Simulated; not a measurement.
# Be_Mg in MgF2 (P4_2/mnm), charge +1

Wanted: the geometry of Be_Mg at charge +1 in MgF2 (P4_2/mnm), and the states that it brings. We take a cell of 72 host atoms with 1 Mg taken out and 1 Be put in.

Main program and level: unnamed code; plane-wave PAW DFT, PBEsol; relaxation and single points of a defect supercell at fixed charge in a uniform background.

### 1. Starting point

The cell holds 72 atoms: 23 Mg, 48 F and 1 Be. Its edges and angles: a = 9.279 Å, b = 9.279 Å, c = 9.191 Å, α = 90.0°, β = 90.0°, γ = 90.0°. It derives from MgF2 (space group P4_2/mnm). Nearest the centre at fractional (0.500, 0.500, 0.667): Be68 at 0.00 Å, F15 at 1.99 Å, F71 at 1.99 Å, F28 at 2.00 Å, F54 at 2.00 Å, F34 at 2.00 Å, F48 at 2.00 Å, Mg62 at 3.06 Å. The cell carries charge +1.

As a file:

```xyz
72
Lattice="9.2787 0.0000 0.0000 0.0000 9.2787 0.0000 0.0000 0.0000 9.1909" Properties=species:S:1:pos:R:3 pbc="T T T"
Mg    2.3197    2.3197    1.5318
Mg    0.0000    0.0000    0.0000
F     3.2315    3.2315    0.0000
F     3.7276    0.9118    1.5318
F     1.4079    1.4079    0.0000
F     0.9118    3.7276    1.5318
Mg    2.3197    2.3197    4.5955
Mg    0.0000    0.0000    3.0636
F     3.2315    3.2315    3.0636
F     3.7276    0.9118    4.5955
F     1.4079    1.4079    3.0636
F     0.9118    3.7276    4.5955
Mg    2.3197    2.3197    7.6591
Mg    0.0000    0.0000    6.1273
F     3.2315    3.2315    6.1273
F     3.7276    0.9118    7.6591
F     1.4079    1.4079    6.1273
F     0.9118    3.7276    7.6591
Mg    2.3197    6.9591    1.5318
Mg    0.0000    4.6394    0.0000
F     3.2315    7.8709    0.0000
F     3.7276    5.5512    1.5318
F     1.4079    6.0472    0.0000
F     0.9118    8.3669    1.5318
Mg    2.3197    6.9591    4.5955
Mg    0.0000    4.6394    3.0636
F     3.2315    7.8709    3.0636
F     3.7276    5.5512    4.5955
F     1.4079    6.0472    3.0636
F     0.9118    8.3669    4.5955
Mg    2.3197    6.9591    7.6591
Mg    0.0000    4.6394    6.1273
F     3.2315    7.8709    6.1273
F     3.7276    5.5512    7.6591
F     1.4079    6.0472    6.1273
F     0.9118    8.3669    7.6591
Mg    6.9591    2.3197    1.5318
Mg    4.6394    0.0000    0.0000
F     7.8709    3.2315    0.0000
F     8.3669    0.9118    1.5318
F     6.0472    1.4079    0.0000
F     5.5512    3.7276    1.5318
Mg    6.9591    2.3197    4.5955
Mg    4.6394    0.0000    3.0636
F     7.8709    3.2315    3.0636
F     8.3669    0.9118    4.5955
F     6.0472    1.4079    3.0636
F     5.5512    3.7276    4.5955
Mg    6.9591    2.3197    7.6591
Mg    4.6394    0.0000    6.1273
F     7.8709    3.2315    6.1273
F     8.3669    0.9118    7.6591
F     6.0472    1.4079    6.1273
F     5.5512    3.7276    7.6591
Mg    6.9591    6.9591    1.5318
Mg    4.6394    4.6394    0.0000
F     7.8709    7.8709    0.0000
F     8.3669    5.5512    1.5318
F     6.0472    6.0472    0.0000
F     5.5512    8.3669    1.5318
Mg    6.9591    6.9591    4.5955
Mg    4.6394    4.6394    3.0636
F     7.8709    7.8709    3.0636
F     8.3669    5.5512    4.5955
F     6.0472    6.0472    3.0636
F     5.5512    8.3669    4.5955
Mg    6.9591    6.9591    7.6591
Be    4.6394    4.6394    6.1273
F     7.8709    7.8709    6.1273
F     8.3669    5.5512    7.6591
F     6.0472    6.0472    6.1273
F     5.5512    8.3669    7.6591
```

Known beforehand: the electronic dielectric constant, (2.03, 2.03, 2.06), and the static one, (5.73, 5.73, 4.84), from a response run on this crystal (DFPT, PBEsol) at that run's own cell.

The cell's shortest repeat is 9.2 Å.

The total moment is held at 1 μB.

### 2. Geometry, PBEsol

Random displacements of about 0.05 Å break the site symmetry at the start, so that the relaxation can reach a distorted minimum if there is one. Forces are taken at one point at (¼, ¼, ¼). The cell holds 1 electron fewer than the neutral one, with a uniform background that keeps it neutral on the whole. The electron count is odd, so at least one spin is unpaired; this run locks the moment at 1 μB.

File qp1_M1.relax/input.yaml:

```yaml
crystal:
  lattice:
    - [4.63936861, 0.0, 0.0]
    - [0.0, 4.63936861, 0.0]
    - [0.0, 0.0, 3.06364118]
  atoms:
    - { symbol: Mg, position: [0.5, 0.5, 0.5] }
    - { symbol: Mg, position: [0.0, 0.0, 0.0] }
    - { symbol: F, position: [0.69653738, 0.69653738, 0.0] }
    - { symbol: F, position: [0.80346262, 0.19653738, 0.5] }
    - { symbol: F, position: [0.30346262, 0.30346262, 0.0] }
    - { symbol: F, position: [0.19653738, 0.80346262, 0.5] }
  supercell: [2, 2, 3]
  defects: [{ substitution: { at: 67, symbol: Be } }]
total_charge: 1
basis:
  ecutwfc: 420
  xc_grid: 2
hamiltonian:
  xc: pbesol
  pseudopotentials: { kind: paw, paw: { folder: soft_1 }, xc_functional: pbe }
kpoints:
  mp_grid: { grid: [1, 1, 1], shift: [0.25, 0.25, 0.25] }
magnetization:
  spin_polarized: true
  initial_magnetization: 1
  spin_locking: { lock_magnetization: hard }
scf:
  occupations: { method: fixed }
  max_iter: 60
output:
  forces: true
  charged_corrections: { epsilon: [2.03, 2.03, 2.06], static_epsilon: [5.73, 5.73, 4.84] }
relax:
  f_tol: 0.02
  max_steps: 80
  random_displacement: { amplitude: 0.05, seed: 3489 }
checkpoint:
  write: "../qp1_M1.relax.run"
  compress: false
  write_wavefunctions: true
  write_every: 100000
```

Command:

```console
> dft run input.yaml --threads 4 --pin off --max-ram 7536MiB --backend cpu --events-out ev --progress --plain --runs-dir out
```

Numbers of over 12 decimals in the logs are rounded to 6 here.

Output:

```text
[... repeated set-up lines and file paths are left out, and long positions are rounded to six places ...]
Engine: dft, aarch64-unknown-linux-gnu
Pseudopotentials: kind: paw
Pseudopotential: Mg, paw, valence charge 10, recommended cutoff 420 eV (normal), soft_1/Mg.paw
Pseudopotential: F, paw, valence charge 7, recommended cutoff 420 eV (normal), soft_1/F.paw
Pseudopotential: Be, paw, valence charge 2, recommended cutoff 420 eV (normal), soft_1/Be.paw
Functional definition: PBEsol
  exchange = pbesol_x
  correlation = pbesol_c
Crystal: 72 atoms, lattice volume = 791.292 Å³
Basis set: ecut = 420 eV, 15483 PW (Γ), exchange–correlation on 128×128×128 points (8 copies of the dense FFT grid, shifted against one another)
Bands: 356, of which v1, the nominal top of the filled ones, is band 284 counted from 1 (283 counted from 0)
Symmetry: 1 space group operations
k-points: 1
Non-local potential: Mg, projectors of the file, l = 0: 3, l = 1: 2, l = 2: 1
Non-local potential: F, projectors of the file, l = 0: 2, l = 1: 2, l = 2: 1
Non-local potential: Be, projectors of the file, l = 0: 2, l = 1: 2, l = 2: 1
PAW form: soft (Blöchl's): semilocal exchange-correlation on the pseudo side does not see the compensation charge
PAW frozen core: Mg, regenerated for the run's functional, and the local potential with it (the file was generated under x = pbe(κ = 0.804, μ = 0.219515), c = pbe(β = 0.066725))
PAW frozen core: F, regenerated for the run's functional, and the local potential with it (the file was generated under x = pbe(κ = 0.804, μ = 0.219515), c = pbe(β = 0.066725))
PAW frozen core: Be, regenerated for the run's functional, and the local potential with it (the file was generated under x = pbe(κ = 0.804, μ = 0.219515), c = pbe(β = 0.066725))
PAW one-centre angular grid: Mg, 110 points (default); XC on 64 Gauss nodes
PAW one-centre angular grid: F, 110 points (default); XC on 64 Gauss nodes
PAW one-centre angular grid: Be, 110 points (default); XC on 64 Gauss nodes
Initial density: superposition of atomic densities (chi_scale 0.1, normalization cell, long waves kept (reshape's long-wave potential 0.43 eV rms))
Starting moments: Σ|m| = 1 μB on 72 of 72 sites
Initial wavefunctions: pseudopotential atomic-orbital guess
Functional: x = pbesol(κ = 0.804, μ = 0.123457), c = pbesol(β = 0.046)
SCF iter   1: F=—  HF=-82636.447633 eV  |F-HF|=—  |Δ(HF+E_count)|=         —  Δρ=6.15e-2 (↑5.65e-2 ↓6.15e-2)  dr2=8.24e1  dr2_m=5.04e-1  M=1.000 μB ∫|m|=1.073 μB  β_m=0.30  ethr=3.10e-3  ⟨swp⟩=5.0  Hψ=2106  notcnv=0  defer=138
preconditioner: auto → Resta (q_TF=auto, 2.581 Å⁻¹)  ε∞=3.0  [insulator: Δε(μ)=0.205 eV  Ē_g=18.265 eV  n_scr=250 (ndim 8)  ℏωp=25.8 eV  f_vac=0.004  ε∞_Penn≈3.0]
spin=Collinear: Resta preconditioning applied to the charge; magnetization (m = ρ↑ − ρ↓) channel mixes plain (no charge-response kernel on spin).
SCF iter   2: F=—  HF=-82618.231608 eV  |F-HF|=—  |Δ(HF+E_count)|=    1.82e1  Δρ=3.84e-2 (↑3.42e-2 ↓3.84e-2)  dr2=3.59e1  dr2_m=3.68e-1  M=1.000 μB ∫|m|=1.071 μB  β_m=0.50  ethr=3.10e-3  ⟨swp⟩=2.0  Hψ=1288  notcnv=0  defer=136
SCF iter   3: F=—  HF=-82611.185941 eV  |F-HF|=—  |Δ(HF+E_count)|=    7.05e0  Δρ=4.29e-2 (↑1.61e-2 ↓4.29e-2)  dr2=2.32e1  dr2_m=1.96e0  M=1.000 μB ∫|m|=1.169 μB  β_m=0.45  ethr=3.10e-3  ⟨swp⟩=3.0  Hψ=1292  notcnv=0  defer=141
SCF iter   4: F=—  HF=-82608.186850 eV  |F-HF|=—  |Δ(HF+E_count)|=    3.00e0  Δρ=1.97e-2 (↑6.87e-3 ↓1.97e-2)  dr2=4.52e0  dr2_m=5.60e-1  M=1.000 μB ∫|m|=1.145 μB  β_m=0.49  ethr=3.10e-3  ⟨swp⟩=2.5  Hψ=1151  notcnv=0  defer=137
SCF iter   5: F=—  HF=-82607.683568 eV  |F-HF|=—  |Δ(HF+E_count)|=   5.03e-1  Δρ=1.23e-2 (↑6.28e-3 ↓1.23e-2)  dr2=1.84e0  dr2_m=2.24e-1  M=1.000 μB ∫|m|=1.125 μB  β_m=0.50  ethr=7.97e-4  ⟨swp⟩=2.0  Hψ=1147  notcnv=0  defer=139
SCF iter   6: F=—  HF=-82607.421563 eV  |F-HF|=—  |Δ(HF+E_count)|=   2.62e-1  Δρ=6.96e-3 (↑3.93e-3 ↓6.96e-3)  dr2=6.52e-1  dr2_m=7.35e-2  M=1.000 μB ∫|m|=1.106 μB  β_m=0.51  ethr=3.25e-4  ⟨swp⟩=2.0  Hψ=1063  notcnv=0  defer=141
SCF iter   7: F=—  HF=-82607.356104 eV  |F-HF|=—  |Δ(HF+E_count)|=   6.55e-2  Δρ=3.75e-3 (↑1.81e-3 ↓3.75e-3)  dr2=1.90e-1  dr2_m=2.13e-2  M=1.000 μB ∫|m|=1.093 μB  β_m=0.51  ethr=1.15e-4  ⟨swp⟩=3.0  Hψ=880  notcnv=0  defer=141
SCF iter   8: F=—  HF=-82607.340885 eV  |F-HF|=—  |Δ(HF+E_count)|=   1.52e-2  Δρ=1.73e-3 (↑8.41e-4 ↓1.73e-3)  dr2=4.31e-2  dr2_m=4.04e-3  M=1.000 μB ∫|m|=1.089 μB  β_m=0.50  ethr=3.34e-5  ⟨swp⟩=3.0  Hψ=878  notcnv=0  defer=141
SCF iter   9: F=—  HF=-82607.339314 eV  |F-HF|=—  |Δ(HF+E_count)|=   1.57e-3  Δρ=9.42e-4 (↑4.62e-4 ↓9.42e-4)  dr2=1.27e-2  dr2_m=1.24e-3  M=1.000 μB ∫|m|=1.089 μB  β_m=0.51  ethr=7.61e-6  ⟨swp⟩=3.0  Hψ=890  notcnv=0  defer=141
SCF iter  10: F=—  HF=-82607.339949 eV  |F-HF|=—  |Δ(HF+E_count)|=   6.35e-4  Δρ=4.60e-4 (↑2.20e-4 ↓4.60e-4)  dr2=2.76e-3  dr2_m=2.76e-4  M=1.000 μB ∫|m|=1.089 μB  β_m=0.54  ethr=2.24e-6  ⟨swp⟩=3.5  Hψ=964  notcnv=0  defer=141
SCF iter  11: F=—  HF=-82607.342342 eV  |F-HF|=—  |Δ(HF+E_count)|=   2.39e-3  Δρ=2.84e-4 (↑1.23e-4 ↓2.84e-4)  dr2=1.09e-3  dr2_m=9.12e-5  M=1.000 μB ∫|m|=1.090 μB  β_m=0.50  ethr=4.87e-7  ⟨swp⟩=2.0  Hψ=1011  notcnv=0  defer=141
SCF iter  12: F=—  HF=-82607.342430 eV  |F-HF|=—  |Δ(HF+E_count)|=   8.74e-5  Δρ=1.08e-4 (↑5.95e-5 ↓1.08e-4)  dr2=1.61e-4  dr2_m=1.48e-5  M=1.000 μB ∫|m|=1.090 μB  β_m=0.49  ethr=1.92e-7  ⟨swp⟩=2.0  Hψ=873  notcnv=0  defer=141
SCF iter  13: F=—  HF=-82607.342469 eV  |F-HF|=—  |Δ(HF+E_count)|=   3.93e-5  Δρ=5.32e-5 (↑2.94e-5 ↓5.32e-5)  dr2=3.44e-5  dr2_m=4.71e-6  M=1.000 μB ∫|m|=1.090 μB  β_m=0.52  ethr=2.83e-8  ⟨swp⟩=2.0  Hψ=879  notcnv=0  defer=141
SCF iter  14: F=—  HF=-82607.342487 eV  |F-HF|=—  |Δ(HF+E_count)|=   1.80e-5  Δρ=2.72e-5 (↑1.57e-5 ↓2.72e-5)  dr2=9.27e-6  dr2_m=8.86e-7  M=1.000 μB ∫|m|=1.090 μB  β_m=0.48  ethr=1.76e-9  ⟨swp⟩=2.0  Hψ=1917  notcnv=0
SCF iter  15: F=—  HF=-82607.342490 eV  |F-HF|=—  |Δ(HF+E_count)|=   2.50e-6  Δρ=1.18e-5 (↑6.91e-6 ↓1.18e-5)  dr2=1.61e-6  dr2_m=2.14e-7  M=1.000 μB ∫|m|=1.090 μB  β_m=0.56  ethr=1.64e-9  ⟨swp⟩=3.0  Hψ=1569  notcnv=0
SCF iter  16: F=—  HF=-82607.342491 eV  |F-HF|=—  |Δ(HF+E_count)|=   1.01e-6  Δρ=1.11e-5 (↑3.52e-6 ↓1.11e-5)  dr2=1.42e-6  dr2_m=1.64e-7  M=1.000 μB ∫|m|=1.090 μB  β_m=0.48  ethr=2.84e-10  ⟨swp⟩=2.0  Hψ=1287  notcnv=0
SCF iter  17: F=-82607.342490 eV  HF=-82607.342491 eV  |F-HF|=1.55e-7  |Δ(HF+E_count)|=   2.42e-8  Δρ=6.07e-6 (↑2.41e-6 ↓6.07e-6)  dr2=3.95e-7  dr2_m=5.48e-8  M=1.000 μB ∫|m|=1.090 μB  ethr=2.50e-10  ⟨swp⟩=2.0  Hψ=1103  notcnv=0
SCF 1 converged in 17 iterations: F = -82607.342490 eV  dr2 = 3.95e-7
[...]
relax step  16: F+E_penalty+E_count = -82609.02469374 eV  Δ(F+E_penalty+E_count) = -4.697e-5 eV  max|allowed force component| = 1.493e-2 eV/Å  Δτ_max = 0.0128 Å  (9 SCF iters, accepted)
relax step  17: F+E_penalty+E_count = -82609.02474090 eV  Δ(F+E_penalty+E_count) = -4.716e-5 eV  max|allowed force component| = 1.651e-2 eV/Å  Δτ_max = 0.0096 Å  (9 SCF iters, accepted)
relax step  18: F+E_penalty+E_count = -82608.98826741 eV  Δ(F+E_penalty+E_count) = +3.647e-2 eV  max|allowed force component| = 5.484e-1 eV/Å  Δτ_max = 0.1967 Å  (14 SCF iters, rejected (line search))
relax step  19: F+E_penalty+E_count = -82609.02482940 eV  Δ(F+E_penalty+E_count) = -8.850e-5 eV  max|allowed force component| = 1.670e-2 eV/Å  Δτ_max = 0.0027 Å  (14 SCF iters, accepted)
relax step  20: F+E_penalty+E_count = -82609.02518576 eV  Δ(F+E_penalty+E_count) = -3.564e-4 eV  max|allowed force component| = 2.422e-2 eV/Å  Δτ_max = 0.0176 Å  (10 SCF iters, accepted)
relax step  21: F+E_penalty+E_count = -82609.02654520 eV  Δ(F+E_penalty+E_count) = -1.359e-3 eV  max|allowed force component| = 2.525e-2 eV/Å  Δτ_max = 0.0483 Å  (10 SCF iters, dr2 threshold 5.87e-7 eV, accepted)
relax step  22: F+E_penalty+E_count = -82609.02821463 eV  Δ(F+E_penalty+E_count) = -1.669e-3 eV  max|allowed force component| = 1.476e-2 eV/Å  Δτ_max = 0.0550 Å  (11 SCF iters, dr2 threshold 6.37e-7 eV, accepted)
iter 1 solved again at ethr=1.21e-12 eV; its pass at ethr=3.10e-3 eV (dr2=6.85e-9 eV) is discarded
SCF iter   1: F=—  HF=-82609.028215 eV  |F-HF|=—  |Δ(HF+E_count)|=         —  Δρ=9.20e-7 (↑3.46e-7 ↓9.20e-7)  dr2=6.69e-9  dr2_m=1.39e-9  M=1.000 μB ∫|m|=1.090 μB  β_m=0.30  ethr=1.21e-12  ⟨swp⟩=2.0  Hψ=2192  notcnv=0  defer=136
iter 2 did not close the SCF: its close was put off for a magnetic moment that had not settled (scf_convergence_deferred on its scf_iter line)
SCF iter   2: F=-82609.028215 eV  HF=-82609.028215 eV  |F-HF|=8.44e-9  |Δ(HF+E_count)|=   1.47e-9  Δρ=1.03e-6 (↑3.14e-7 ↓1.03e-6)  dr2=1.24e-8  dr2_m=1.45e-9  M=1.000 μB ∫|m|=1.090 μB  β_m=0.25  ethr=1.18e-12  ⟨swp⟩=2.0  Hψ=1268  notcnv=0
iter 3 did not close the SCF: its close was put off for a magnetic moment that had not settled (scf_convergence_deferred on its scf_iter line)
SCF iter   3: F=-82609.028215 eV  HF=-82609.028215 eV  |F-HF|=3.35e-10  |Δ(HF+E_count)|=  2.47e-10  Δρ=6.13e-7 (↑2.37e-7 ↓6.13e-7)  dr2=3.27e-9  dr2_m=6.38e-10  M=1.000 μB ∫|m|=1.090 μB  β_m=0.27  ethr=1.18e-12  ⟨swp⟩=1.0  Hψ=1576  notcnv=0
SCF iter   4: F=-82609.028215 eV  HF=-82609.028215 eV  |F-HF|=3.93e-10  |Δ(HF+E_count)|=  9.02e-10  Δρ=2.59e-7 (↑1.39e-7 ↓2.59e-7)  dr2=7.36e-10  dr2_m=9.85e-11  M=1.000 μB ∫|m|=1.090 μB  ethr=1.00e-12  ⟨swp⟩=1.0  Hψ=1296  notcnv=0
SCF 23 converged in 4 iterations: F = -82609.028215 eV  dr2 = 7.36e-10
relax step  23: F+E_penalty+E_count = -82609.02821464 eV  Δ(F+E_penalty+E_count) = -3.565e-9 eV  max|allowed force component| = 1.478e-2 eV/Å  Δτ_max = 0.0000 Å  (4 SCF iters, accepted)
NSCF: frozen V_eff on 1 k-points
the band table was solved once a step of the walk had ended and its energy, with any forces and stress, was formed, with the checks that follow a solve (2957 applications of the Hamiltonian). They found nothing against the state; [...]
SCF converged after 4 iterations
Magnetization: 1.0000 μB (284.0000 up, 283.0000 down)
Absolute magnetization: 1.0909 μB (∫|ρ↑−ρ↓|, with the PAW one-centre terms)
Spin contamination: 0.0003 ħ² per cell (⟨S²⟩ above its minimum at these occupations)
Per-site moments (μB) at R_I (Å): [(-0.000144764, 0.821762), (-0.000171259, 0.824432), (0.011598, 0.814786), [... 69 left out ...]
Free energy (F): -82609.028215 eV
Harris-Foulkes:  -82609.028215 eV  (|F-HF|=3.93e-10)
Internal energy: -82609.028215 eV  (E = F + TS)
E sigma→0 (E₀):  -82609.028215 eV
Fermi energy:    1.931403 (↑ 1.931403, ↓ 1.865005) eV
--- Per-component energies (eV) ---
  E_band       = -9625.470753
  E_kinetic    = 11169.826157
  E_local      = -64914.677748  (includes V_loc(G=0)·N_el)
  E_nonlocal   = 8692.965851
  E_hartree    = 22713.280202
  E_xc         = -4286.748394
  E_vxc        = -5531.073577  (∫ρ·V_xc dr)
  E_paw        = -16238.360956  (= ΣΔE_a)
  E_vpaw       = -4469.102979  (= ΣTr[D̂ρ^β])
  E_aug_tail   = 0.031599  (compensation charges beyond the density's cutoff)
  E_ewald      = -39748.745539
  E_core_change = 3.400612  (= ΣΔE_core)
  E_smearing   = -0.000000  (= −TS)
  E_closure    = 0.000000  (closes the sum)
  E_deformation_potential = 12.699520  (in the stress; not in F)
  Σ components = -82609.028215   (vs F -82609.028215, Δ=0.00e0)
--- Forces (eV/Å), atoms counted from 1 ---
  atom   1  Mg    -0.00075131    -0.00226660     0.00111746
  atom   2  Mg     0.00017620     0.00008715     0.00085546
  [... 12 atoms left out ...]
  atom  15  F     -0.01346106    -0.01428585     0.00165765
  [... 12 atoms left out ...]
  atom  28  F     -0.00083879    -0.00387782     0.00078342
  [... 5 atoms left out ...]
  atom  34  F     -0.00039984    -0.00440123     0.00115550
  atom  35  F     -0.00352875    -0.00544267     0.00038697
  [... 12 atoms left out ...]
  atom  48  F     -0.00441116    -0.00078065     0.00057515
  [... 5 atoms left out ...]
  atom  54  F     -0.00573420    -0.00106611     0.00117745
  [... 1 atom left out ...]
  atom  56  Mg     0.00156418     0.00109500    -0.00925570
  [... 5 atoms left out ...]
  atom  62  Mg    -0.00019548     0.00020671     0.00708980
  [... 5 atoms left out ...]
  atom  68  Be     0.00066759    -0.00112098    -0.00163457
  [... 2 atoms left out ...]
  atom  71  F     -0.00449444    -0.00212521    -0.00040461
  [... 1 atom left out ...]
  max |Σ_I F_I| component: 8.58e-6 eV/Å
--- Charged-cell corrections in eV (Makov–Payne, q = +1.000 e, ε = [5.730, 5.730, 4.840]) ---
  F (periodic)     = -82609.028215  (uncorrected; the corrections below are reported, never added to it)
  E_corr1          = +0.406973  (monopole, q²α_M/2ε̄L, of the cell on which ε is isotropic)
  F Makov-Payne    = -82608.621242  (F + E_corr1; no measured alignment; for a localised charge, not one spread in a band: unchecked)
  no potential alignment in this run, which stands beside a crystal: run the host's input off dft write-host-input, and read the two finished runs by dft place-levels (neither reads a slab, a wire or a sheet, whose cell leaves a vacuum)
--- Band table (eV) ---
  k-point 0 ↑: bands = ["-68.5386", "-68.5374", "-68.4180", "-68.4164", [... 348 left out ...] "17.5985", "17.6709", "17.7100", "17.7145"]
  k-point 0 ↓: bands = ["-68.5389", "-68.5376", "-68.4182", "-68.4166", [... 348 left out ...] "17.6042", "17.6766", "17.7149", "17.7204"]
--- Relaxed structure (23 steps of the walk, 21 accepted, 0 SCFs on fresh bases) ---
  F+E_penalty+E_count = -82609.02821464 eV   max|allowed force component| = 1.478e-2 eV/Å
  atoms:
    - { symbol: Mg, position: [0.251634, 0.250714, 0.166346] }
    - { symbol: Mg, position: [0.001044, 0.000116, -0.000560] }
    [... 12 atoms left out ...]
    - { symbol: F, position: [0.359897, 0.359007, 0.666421] }
    [... 12 atoms left out ...]
    - { symbol: F, position: [0.408154, 0.589665, 0.522578] }
    [... 5 atoms left out ...]
    - { symbol: F, position: [0.408285, 0.589864, 0.810142] }
    - { symbol: F, position: [0.150699, 0.652664, 0.666372] }
    [... 12 atoms left out ...]
    - { symbol: F, position: [0.590593, 0.407206, 0.522526] }
    [... 5 atoms left out ...]
    - { symbol: F, position: [0.590818, 0.407385, 0.810183] }
    [... 1 atom left out ...]
    - { symbol: Mg, position: [0.501363, 0.500428, -0.006221] }
    [... 5 atoms left out ...]
    - { symbol: Mg, position: [0.501348, 0.500390, 0.338916] }
    [... 5 atoms left out ...]
    - { symbol: Be, position: [0.487516, 0.486771, 0.666094] }
    [... 2 atoms left out ...]
    - { symbol: F, position: [0.647241, 0.646243, 0.666275] }
    [... 1 atom left out ...]
```

Wall time 11 min (4 threads of Arm Neoverse V2, shared host); peak memory 3.1 GiB; 43 min of CPU time.

Step by step (22 of 23):

```tsv
step	energy less that of the first step (eV)	largest force component (eV/Å)
1	0.0000	1.4360
2	-0.9968	0.8514
3	-1.6527	0.2225
4	-1.6792	0.0475
5	-1.6816	0.0669
6	-1.6821	0.0017
7	-1.6821	0.0016
8	-1.6821	0.0015
9	-1.6821	0.0015
10	-1.6821	0.0014
11	-1.6821	0.0017
13	-1.6819	0.0283
14	-1.6821	0.0082
15	-1.6822	0.0115
16	-1.6822	0.0149
17	-1.6823	0.0165
18	-1.6458	0.5484
19	-1.6823	0.0167
20	-1.6827	0.0242
21	-1.6841	0.0252
22	-1.6857	0.0148
23	-1.6857	0.0148
```

Relaxation steps 13, 18 were tried and not accepted.

The atoms that moved most (Å, from the sites as typed, ahead of the random displacement, the mean shift of all atoms taken out):

```tsv
atom	dx	dy	dz	length
F28	0.050	-0.080	0.211	0.231
F48	-0.080	0.050	0.210	0.231
F34	0.052	-0.079	-0.210	0.230
F54	-0.078	0.052	-0.210	0.230
Be68	-0.125	-0.123	-0.002	0.176
F15	0.099	0.099	0.001	0.140
F71	-0.051	-0.052	0.000	0.072
F39	-0.044	0.036	-0.021	0.061
```

The largest force component ends at 0.0148 eV/Å, within the tolerance of 0.02 eV/Å. The energy fell by 1.69 eV, counted from the randomly displaced start.

Neighbours of Be68 at the end:

```tsv
atom	distance (Å)
F15	1.676
F28	1.787
F48	1.789
F34	1.791
F54	1.793
F71	2.094
Mg62	3.012
Mg56	3.017
```

(Part 1 of 2 ends here.)

[Logs are printed without paths, hosts, clocks, repeated set-up lines and the standing remarks that a program may print on its own settings, such as how far it seeks lower states.]

[Hosts, paths, dates, database ids (printed as entryN), source tags and the programs' standing remarks are cut or masked in the printed files.]

[A defect's name tells the site on which it was built; relaxed atoms can leave that site.]

[For some hosts the program warned that the k-mesh of the response run may be too coarse for force constants and the static dielectric constant; such warnings are not shown here.]
